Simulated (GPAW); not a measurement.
**A GW run on KI (Fm-3m) in GPAW, with inputs changed**

Aim: change inputs of a GW run on KI (Fm-3m) and see what moves.

Program: GPAW 26.7.0. Level of theory: PBE and many-body steps on it, plane waves. Results are calculated unless marked as measured.

**1. Starting point**

It takes space group Fm-3m (No. 225, cubic). The conventional cell has a = 7.066 Å, b = 7.066 Å, c = 7.066 Å, α = 90.00°, β = 90.00°, γ = 90.00°. Nearest to K lie 6 I at 3.53 Å. Nearest to I lie 6 K at 3.53 Å. Farther neighbours and most contacts between anions are not listed.

Structure file:

```cif
data_structure
_symmetry_space_group_name_H-M 'Fm-3m'
_symmetry_Int_Tables_number 225
_cell_length_a 7.0655
_cell_length_b 7.0655
_cell_length_c 7.0655
_cell_angle_alpha 90.000
_cell_angle_beta 90.000
_cell_angle_gamma 90.000
_cell_volume 352.73
loop_
_atom_site_label
_atom_site_type_symbol
_atom_site_symmetry_multiplicity
_atom_site_Wyckoff_symbol
_atom_site_fract_x
_atom_site_fract_y
_atom_site_fract_z
_atom_site_occupancy
K1 K 4 a 0.00000 0.00000 0.00000 1
I1 I 4 b 0.50000 0.00000 0.00000 1
```

The cell and positions come from the Crystallography Open Database and are kept as given unless a step says otherwise. Spin-orbit coupling is left out unless a step names it.

**2. Base**

This step: GPAW 26.7.0; G0W0 on PBE, plane waves, PAW.

Now the one-shot GW correction: screening in the RPA, then the self-energy of the levels asked for.

Input file run.py:

```python
import json
import numpy as np
from gpaw.mpi import world
from gpaw.response.g0w0 import G0W0

gw = G0W0('full.gpw',
    filename='gw',
    kpts=[0],
    bands=(6, 10),
    ecut=175,
    nbands=463,
    integrate_gamma='WS',
    ppa=True)
gw.calculate()
res = {mode: {k: v for k, v in r.items() if k != 'sigma_eskwn'}
       for mode, r in gw.all_results.items()}

if world.rank == 0:
    with open('result.json', 'w') as f:
        json.dump(res, f, default=lambda x: x.tolist())
```

The run is started by

```console
> mpirun -n 4 gpaw python run.py
```

Numbers of over 12 decimals in the logs are rounded to 6 here.

Log:

```text
Using integrator: PointIntegrator
FrequencyGridDescriptor(from 0.000+0.000j to 0.000+27.211j eV, 2 points)
Nonperiodic BCs:  [False False False]
Using integrator: PointIntegrator
FrequencyGridDescriptor(from 0.000+0.000j to 0.000+27.211j eV, 2 points)
Nonperiodic BCs:  [False False False]
  ___  _ _ _
 |   || | | |
 | | || | | |
 |__ ||_____|
 |___|

BZ k-points: Symmetries present (total): 48

  [... matrices ...]
64 k-points: 4 x 4 x 4 Monkhorst-Pack grid + [1/8,1/8,1/8]
8 k-points in the irreducible part of the Brillouin zone
       k-points in crystal coordinates                weights
   0:     0.00000000    0.00000000    0.00000000          1/64
   1:     0.25000000    0.25000000    0.00000000          6/64
   2:     0.25000000    0.25000000    0.25000000          8/64
   3:     0.50000000    0.25000000   -0.25000000          6/64
   4:     0.50000000    0.25000000    0.25000000         12/64
   5:     0.50000000    0.50000000    0.00000000          3/64
   6:     0.50000000    0.50000000    0.25000000         24/64
   7:     0.50000000    0.50000000    0.50000000          4/64

Distributing spins, k-points and bands (1 x 1 x 4) over 4 processes
Number of blocks: 1

Quasi particle states:
k-points (IBZ indices): [0]
Band range: (6, 10)
  [... matrices ...]
Computational parameters:
Plane wave cut-off: 175 eV
Number of bands: 463
Coulomb cutoff: None
Broadening: 0.1 eV

fxc modes: GW
Kernel: RPA
Using Godby-Needs plasmon-pole approximation:
  Fitting energy: i*E0, E0 = 1.000 Hartree
Summing all q:

Calculating screened Coulomb potential
No Coulomb truncation
FrequencyGridDescriptor(from 0.000+0.000j to 0.000+27.211j eV, 2 points)
Removing empty qpoint cache files...

Calculating chi0 body with:
    Ground state adapter containing:
    Number of spins: 1
    Number of kpoints: 64
    Number of irreducible kpoints: 8
    Number of completely occupied states: 8
    Number of partially occupied states: 8
    Occupied states memory: 1.907349 M / cpu

    Linear response parametrization:
    q_c: [0.0, 0.0, 0.0]
    Number of frequency points: 2
    Planewave cutoff: 175.0
    Number of bands: 463
    Number of planewaves: 459
    Broadening (eta): 1e-06
    comm.size: 4
    kncomm.size: 4
    blockcomm.size: 1

    Memory estimate of potentially large arrays:
        chi0_wGG: 6.429474 M / cpu
Integrating chi0 body.

Symmetries of q_c:
    Direct symmetries (Uq -> q): 48
    Indirect symmetries (TUq -> q): 0
In total 48 allowed symmetries.

  [... matrices ...]
8 groups of equivalent kpoints. 87.5% reduction.

Integral kind: response function
Integrating chi0 head and wings.

Symmetries of q_c:
    Direct symmetries (Uq -> q): 48
    Indirect symmetries (TUq -> q): 0
In total 48 allowed symmetries.

  [... matrices ...]
8 groups of equivalent kpoints. 87.5% reduction.

Integral kind: response function wings

Calculating chi0 body with:
    Ground state adapter containing:
    Number of spins: 1
    Number of kpoints: 64
    Number of irreducible kpoints: 8
    Number of completely occupied states: 8
    Number of partially occupied states: 8
    Occupied states memory: 1.907349 M / cpu

    Linear response parametrization:
[... the further q-points ...]

Results:
f:      Occupation numbers
eps:     KS-eigenvalues [eV]
vxc:     KS vxc [eV]
exx:     Exact exchange [eV]
sigma:   Self-energies [eV]
dsigma:  Self-energy derivatives
Z:       Renormalization factors
qp:      QP-energies [eV]

k-point 0 (0): (0.000, 0.000, 0.000)                GW
band       f     eps     vxc     exx   sigma  dsigma       Z      qp
                                                                   GW
   6   1.000   0.472 -14.167 -17.271   1.048  -0.219   0.821  -1.216
   7   1.000   0.472 -14.167 -17.271   1.048  -0.219   0.821  -1.216
   8   0.000   4.449  -7.838  -4.348  -2.939  -0.163   0.860   4.923
   9   0.000   6.979  -8.262  -3.910  -3.159  -0.172   0.853   7.997
```

The job ended after 3.9 min (4 MPI ranks of Arm Neoverse V2, shared host; peak memory 1.9 GiB; 15 min of CPU time).

Numbers from this step:

- G0W0 gap on the points computed: 6.139 eV
- least direct G0W0 gap on the computed points: 6.139 eV
- Z at the valence top: 0.8206
- Z at the conduction bottom: 0.8602
- starting gap on the mesh: 3.977 eV
- k of the valence top: 0, 0, 0
- k of the conduction bottom: 0, 0, 0

The gap on the mesh goes from 3.98 eV to 6.14 eV, a correction of +2.16 eV.

**3. Fit frequency of the plasmon pole**

Edit run.py of step 2 so:

```diff
@@ -12,3 +12,4 @@
     integrate_gamma='WS',
-    ppa=True)
+    ppa=True,
+    E0=10.0)
 gw.calculate()
```

The run is started by

```console
> mpirun -n 4 gpaw python run.py
```

Log:

```text
Using integrator: PointIntegrator
FrequencyGridDescriptor(from 0.000+0.000j to 0.000+10.000j eV, 2 points)
Nonperiodic BCs:  [False False False]
Using integrator: PointIntegrator
FrequencyGridDescriptor(from 0.000+0.000j to 0.000+10.000j eV, 2 points)
Nonperiodic BCs:  [False False False]
  ___  _ _ _
 |   || | | |
 | | || | | |
 |__ ||_____|
 |___|

BZ k-points: Symmetries present (total): 48

  [... matrices ...]
64 k-points: 4 x 4 x 4 Monkhorst-Pack grid + [1/8,1/8,1/8]
8 k-points in the irreducible part of the Brillouin zone
       k-points in crystal coordinates                weights
   0:     0.00000000    0.00000000    0.00000000          1/64
   1:     0.25000000    0.25000000    0.00000000          6/64
   2:     0.25000000    0.25000000    0.25000000          8/64
[...]
6:     0.50000000    0.50000000    0.25000000         24/64
   7:     0.50000000    0.50000000    0.50000000          4/64

Distributing spins, k-points and bands (1 x 1 x 4) over 4 processes
Number of blocks: 1

Quasi particle states:
k-points (IBZ indices): [0]
Band range: (6, 10)
  [... matrices ...]
Computational parameters:
Plane wave cut-off: 175 eV
Number of bands: 463
Coulomb cutoff: None
Broadening: 0.1 eV

fxc modes: GW
Kernel: RPA
Using Godby-Needs plasmon-pole approximation:
  Fitting energy: i*E0, E0 = 0.367 Hartree
Summing all q:

Calculating screened Coulomb potential
No Coulomb truncation
FrequencyGridDescriptor(from 0.000+0.000j to 0.000+10.000j eV, 2 points)
Removing empty qpoint cache files...

Calculating chi0 body with:
    Ground state adapter containing:
    Number of spins: 1
    Number of kpoints: 64
    Number of irreducible kpoints: 8
    Number of completely occupied states: 8
    Number of partially occupied states: 8
    Occupied states memory: 1.907349 M / cpu

    Linear response parametrization:
    q_c: [0.0, 0.0, 0.0]
    Number of frequency points: 2
    Planewave cutoff: 175.0
    Number of bands: 463
    Number of planewaves: 459
    Broadening (eta): 1e-06
    comm.size: 4
    kncomm.size: 4
    blockcomm.size: 1

    Memory estimate of potentially large arrays:
        chi0_wGG: 6.429474 M / cpu
Integrating chi0 body.

Symmetries of q_c:
    Direct symmetries (Uq -> q): 48
    Indirect symmetries (TUq -> q): 0
In total 48 allowed symmetries.

  [... matrices ...]
8 groups of equivalent kpoints. 87.5% reduction.

Integral kind: response function
Integrating chi0 head and wings.

Symmetries of q_c:
    Direct symmetries (Uq -> q): 48
    Indirect symmetries (TUq -> q): 0
In total 48 allowed symmetries.

  [... matrices ...]
8 groups of equivalent kpoints. 87.5% reduction.

Integral kind: response function wings

Calculating chi0 body with:
    Ground state adapter containing:
    Number of spins: 1
    Number of kpoints: 64
    Number of irreducible kpoints: 8
    Number of completely occupied states: 8
    Number of partially occupied states: 8
    Occupied states memory: 1.907349 M / cpu

    Linear response parametrization:
[... the further q-points ...]

Results:
f:      Occupation numbers
eps:     KS-eigenvalues [eV]
vxc:     KS vxc [eV]
exx:     Exact exchange [eV]
sigma:   Self-energies [eV]
dsigma:  Self-energy derivatives
Z:       Renormalization factors
qp:      QP-energies [eV]

k-point 0 (0): (0.000, 0.000, 0.000)                GW
band       f     eps     vxc     exx   sigma  dsigma       Z      qp
                                                                   GW
   6   1.000   0.472 -14.167 -17.271   1.157  -0.245   0.803  -1.093
   7   1.000   0.472 -14.167 -17.271   1.157  -0.245   0.803  -1.093
   8   0.000   4.449  -7.838  -4.348  -2.816  -0.186   0.843   5.018
   9   0.000   6.979  -8.262  -3.910  -3.048  -0.197   0.835   8.068
```

The job ended after 3.7 min (4 MPI ranks; peak memory 1.8 GiB).

This step gave:

| Property | Result |
| --- | --- |
| G0W0 gap on the points computed | 6.110 eV |
| least direct G0W0 gap on the computed points | 6.110 eV |
| Z at the valence top | 0.8032 |
| Z at the conduction bottom | 0.8435 |
| starting gap on the mesh | 3.977 eV |
| k of the valence top | 0, 0, 0 |
| k of the conduction bottom | 0, 0, 0 |

Against G0W0 in GPAW (4×4×4 mesh, 463 bands, screening to 175 eV, Godby-Needs plasmon pole), the gap moves by −0.029 eV.

**4. Wider window of levels**

Edit run.py of step 3 so:

```diff
@@ -8,3 +8,3 @@
     kpts=[0],
-    bands=(6, 10),
+    bands=(2, 12),
     ecut=175,
@@ -12,4 +12,3 @@
     integrate_gamma='WS',
-    ppa=True,
-    E0=10.0)
+    ppa=True)
 gw.calculate()
```

The run is started by

```console
> mpirun -n 4 gpaw python run.py
```

Log:

```text
Using integrator: PointIntegrator
FrequencyGridDescriptor(from 0.000+0.000j to 0.000+27.211j eV, 2 points)
Nonperiodic BCs:  [False False False]
Using integrator: PointIntegrator
FrequencyGridDescriptor(from 0.000+0.000j to 0.000+27.211j eV, 2 points)
Nonperiodic BCs:  [False False False]
  ___  _ _ _
 |   || | | |
 | | || | | |
 |__ ||_____|
 |___|

BZ k-points: Symmetries present (total): 48

  [... matrices ...]
64 k-points: 4 x 4 x 4 Monkhorst-Pack grid + [1/8,1/8,1/8]
8 k-points in the irreducible part of the Brillouin zone
[...]
sigma:   Self-energies [eV]
dsigma:  Self-energy derivatives
Z:       Renormalization factors
qp:      QP-energies [eV]

k-point 0 (0): (0.000, 0.000, 0.000)                GW
band       f     eps     vxc     exx   sigma  dsigma       Z      qp
                                                                   GW
   2   1.000 -11.520 -21.004 -27.857   3.076  -0.248   0.801 -14.546
   3   1.000 -11.520 -21.004 -27.857   3.076  -0.248   0.801 -14.546
   4   1.000 -10.004 -16.839 -23.714   5.692  -0.720   0.581 -10.691
[...]
10   0.000   6.979  -8.262  -3.910  -3.159  -0.172   0.854   7.997
  11   0.000   6.979  -8.262  -3.910  -3.159  -0.172   0.854   7.997
```

Elapsed: 8.4 min, on 4 MPI ranks; peak memory 1.8 GiB; 34 min of CPU time.

Numbers from this step:

| Item | Value |
| --- | --- |
| G0W0 gap on the points computed | 6.139 eV |
| least direct G0W0 gap on the computed points | 6.139 eV |
| starting gap on the mesh | 3.977 eV |
| k of the valence top | 0, 0, 0 |
| k of the conduction bottom | 0, 0, 0 |

Against G0W0 in GPAW (4×4×4 mesh, 463 bands, screening to 175 eV, Godby-Needs plasmon pole), the gap moves by −0.0001 eV.

**5. Fewer bands**

Edit run.py of step 4 so:

```diff
@@ -8,5 +8,5 @@
     kpts=[0],
-    bands=(2, 12),
+    bands=(6, 10),
     ecut=175,
-    nbands=463,
+    nbands=18,
     integrate_gamma='WS',
```

The run is started by

```console
> mpirun -n 4 gpaw python run.py
```

Log:

```text
Using integrator: PointIntegrator
FrequencyGridDescriptor(from 0.000+0.000j to 0.000+27.211j eV, 2 points)
Nonperiodic BCs:  [False False False]
Using integrator: PointIntegrator
FrequencyGridDescriptor(from 0.000+0.000j to 0.000+27.211j eV, 2 points)
Nonperiodic BCs:  [False False False]
  ___  _ _ _
 |   || | | |
 | | || | | |
 |__ ||_____|
 |___|

BZ k-points: Symmetries present (total): 48

  [... matrices ...]
64 k-points: 4 x 4 x 4 Monkhorst-Pack grid + [1/8,1/8,1/8]
8 k-points in the irreducible part of the Brillouin zone
       k-points in crystal coordinates                weights
   0:     0.00000000    0.00000000    0.00000000          1/64
   1:     0.25000000    0.25000000    0.00000000          6/64
   2:     0.25000000    0.25000000    0.25000000          8/64
[...]
6:     0.50000000    0.50000000    0.25000000         24/64
   7:     0.50000000    0.50000000    0.50000000          4/64

Distributing spins, k-points and bands (1 x 1 x 4) over 4 processes
Number of blocks: 1

Quasi particle states:
k-points (IBZ indices): [0]
Band range: (6, 10)
  [... matrices ...]
Computational parameters:
Plane wave cut-off: 175 eV
Number of bands: 18
Coulomb cutoff: None
Broadening: 0.1 eV

fxc modes: GW
Kernel: RPA
Using Godby-Needs plasmon-pole approximation:
  Fitting energy: i*E0, E0 = 1.000 Hartree
Summing all q:

Calculating screened Coulomb potential
No Coulomb truncation
FrequencyGridDescriptor(from 0.000+0.000j to 0.000+27.211j eV, 2 points)
Removing empty qpoint cache files...

Calculating chi0 body with:
    Ground state adapter containing:
    Number of spins: 1
    Number of kpoints: 64
    Number of irreducible kpoints: 8
    Number of completely occupied states: 8
    Number of partially occupied states: 8
    Occupied states memory: 1.907349 M / cpu

    Linear response parametrization:
    q_c: [0.0, 0.0, 0.0]
    Number of frequency points: 2
    Planewave cutoff: 175.0
    Number of bands: 18
    Number of planewaves: 459
    Broadening (eta): 1e-06
    comm.size: 4
    kncomm.size: 4
    blockcomm.size: 1

    Memory estimate of potentially large arrays:
        chi0_wGG: 6.429474 M / cpu
Integrating chi0 body.

Symmetries of q_c:
    Direct symmetries (Uq -> q): 48
    Indirect symmetries (TUq -> q): 0
In total 48 allowed symmetries.

  [... matrices ...]
8 groups of equivalent kpoints. 87.5% reduction.

Integral kind: response function
Integrating chi0 head and wings.

Symmetries of q_c:
    Direct symmetries (Uq -> q): 48
    Indirect symmetries (TUq -> q): 0
In total 48 allowed symmetries.

  [... matrices ...]
8 groups of equivalent kpoints. 87.5% reduction.

Integral kind: response function wings

Calculating chi0 body with:
    Ground state adapter containing:
    Number of spins: 1
    Number of kpoints: 64
    Number of irreducible kpoints: 8
    Number of completely occupied states: 8
    Number of partially occupied states: 8
    Occupied states memory: 1.907349 M / cpu

    Linear response parametrization:
[... the further q-points ...]

Results:
f:      Occupation numbers
eps:     KS-eigenvalues [eV]
vxc:     KS vxc [eV]
exx:     Exact exchange [eV]
sigma:   Self-energies [eV]
dsigma:  Self-energy derivatives
Z:       Renormalization factors
qp:      QP-energies [eV]

k-point 0 (0): (0.000, 0.000, 0.000)                GW
band       f     eps     vxc     exx   sigma  dsigma       Z      qp
                                                                   GW
   6   1.000   0.472 -14.167 -17.271   2.303  -0.204   0.831  -0.194
   7   1.000   0.472 -14.167 -17.271   2.305  -0.204   0.831  -0.192
   8   0.000   4.449  -7.838  -4.348  -1.960  -0.146   0.872   5.783
   9   0.000   6.979  -8.262  -3.910  -1.857  -0.141   0.876   9.165
```

Run time: 20 s. Hardware: 4 MPI ranks; peak memory 1.1 GiB; 79 s of CPU time.

Numbers from this step:

```yaml
g0w0_gap_on_the_points_computed: 5.976 eV
least_direct_g0w0_gap_on_the_computed_points: 5.976 eV
z_at_the_valence_top: 0.8308
z_at_the_conduction_bottom: 0.8723
starting_gap_on_the_mesh: 3.977 eV
k_of_the_valence_top: 0, 0, 0
k_of_the_conduction_bottom: 0, 0, 0
```

**6. Treatment of q = 0**

Edit run.py of step 5 so:

```diff
@@ -10,4 +10,4 @@
     ecut=175,
-    nbands=18,
-    integrate_gamma='WS',
+    nbands=463,
+    integrate_gamma='1BZ',
     ppa=True)
```

The run is started by

```console
> mpirun -n 4 gpaw python run.py
```

Log:

```text
Using integrator: PointIntegrator
FrequencyGridDescriptor(from 0.000+0.000j to 0.000+27.211j eV, 2 points)
Nonperiodic BCs:  [False False False]
Using integrator: PointIntegrator
FrequencyGridDescriptor(from 0.000+0.000j to 0.000+27.211j eV, 2 points)
Nonperiodic BCs:  [False False False]
  ___  _ _ _
 |   || | | |
 | | || | | |
 |__ ||_____|
 |___|

BZ k-points: Symmetries present (total): 48

  [... matrices ...]
64 k-points: 4 x 4 x 4 Monkhorst-Pack grid + [1/8,1/8,1/8]
8 k-points in the irreducible part of the Brillouin zone
[...]
Results:
f:      Occupation numbers
eps:     KS-eigenvalues [eV]
vxc:     KS vxc [eV]
exx:     Exact exchange [eV]
sigma:   Self-energies [eV]
dsigma:  Self-energy derivatives
Z:       Renormalization factors
qp:      QP-energies [eV]

k-point 0 (0): (0.000, 0.000, 0.000)                GW
band       f     eps     vxc     exx   sigma  dsigma       Z      qp
                                                                   GW
   6   1.000   0.472 -14.167 -17.271   1.025  -0.218   0.821  -1.236
   7   1.000   0.472 -14.167 -17.271   1.025  -0.218   0.821  -1.236
   8   0.000   4.449  -7.838  -4.348  -2.928  -0.162   0.861   4.933
   9   0.000   6.979  -8.262  -3.910  -3.142  -0.171   0.854   8.012
```

The job ended after 5.7 min (4 MPI ranks; peak memory 1.8 GiB).

This step gave:

| Quantity | Value |
| --- | --- |
| G0W0 gap on the points computed | 6.169 eV |
| least direct G0W0 gap on the computed points | 6.169 eV |
| starting gap on the mesh | 3.977 eV |
| k of the valence top | 0, 0, 0 |
| k of the conduction bottom | 0, 0, 0 |

Against G0W0 in GPAW (4×4×4 mesh, 463 bands, screening to 175 eV, Godby-Needs plasmon pole), the gap moves by +0.030 eV.

(Part 1 of 2 ends here.)

[Paths, hosts, dates, memory and timing lines, banners, echoed tables and standing remarks are left out of the program output.]

[Logs are printed without paths, hosts, clocks, repeated set-up lines and the standing remarks that a program may print on its own settings, such as how far it seeks lower states.]

[Runs of the session that timed out or met a known fault of the program may be left out.]

[Hosts, paths, dates, database ids (printed as entryN), source tags and the programs' standing remarks are cut or masked in the printed files.]
